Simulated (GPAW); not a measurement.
Two runs on CdTe (F-43m).

The database entry behind the starting cell differs from later determinations by our own check (an axis about 1.1 % short against later determinations), so it need not match the best structure at ambient conditions.

```
Cd Te
1.0
     0.00000    3.20500    3.20500
     3.20500    0.00000    3.20500
     3.20500    3.20500    0.00000
Cd Te
1 1
Direct
  0.00000 0.00000 0.00000
  0.25000 0.25000 0.25000
```

The cell and positions come from the Crystallography Open Database and are kept as given unless a step says otherwise. Spin-orbit coupling is left out unless a run names it.

The first (GPAW, G0W0 on LDA, PAW, 4×4×4 mesh, 274 bands, screening to 150 eV, Godby-Needs plasmon pole) moved the gap on the mesh from 0.61 eV to 1.54 eV.

What gap does the second give (GPAW, G0W0 on LDA, PAW, 4×4×4 mesh, 274 bands, screening to 150 eV, multipole)?

1.55 eV, that is +0.01 eV from the first. These two treatments agree here; that need not hold for other pole counts or grids.

These stock PAW sets were not made for GW; the filled d or f shell of Te lies in the frozen core, which bears on start and correction.

In the G0W0 run levels were corrected at 1 k point alone, so a gap called «on the mesh» is the least over those, and an edge elsewhere would be missed.

Wall times in the study that this comes from, which may hold more runs than are used here (GPAW, LDA, CdTe, 2 atoms, k-mesh 4×4×4, cutoff 450 eV), all on 4 MPI ranks of AMD EPYC 7571, shared host:

| run | bands | screening cutoff | frequencies | wall time |
| --- | --- | --- | --- | --- |
| states at fixed density | 284 | – | – | 22 s |
| G0W0 | 274 | 150 eV | plasmon pole | 3.7 min |
| G0W0 | 274 | 150 eV | – | 8.7 min |

Each time is that of one step. Some steps read the files of earlier runs, which need not all be listed here.

[Paths, hosts, dates, memory and timing lines, banners, echoed tables and standing remarks are left out of the program output.]

[Logs are printed without paths, hosts, clocks, repeated set-up lines and the standing remarks that a program may print on its own settings, such as how far it seeks lower states.]

[Runs of the session that timed out or met a known fault of the program may be left out.]

[Hosts, paths, dates, database ids (printed as entryN), source tags and the programs' standing remarks are cut or masked in the printed files.]
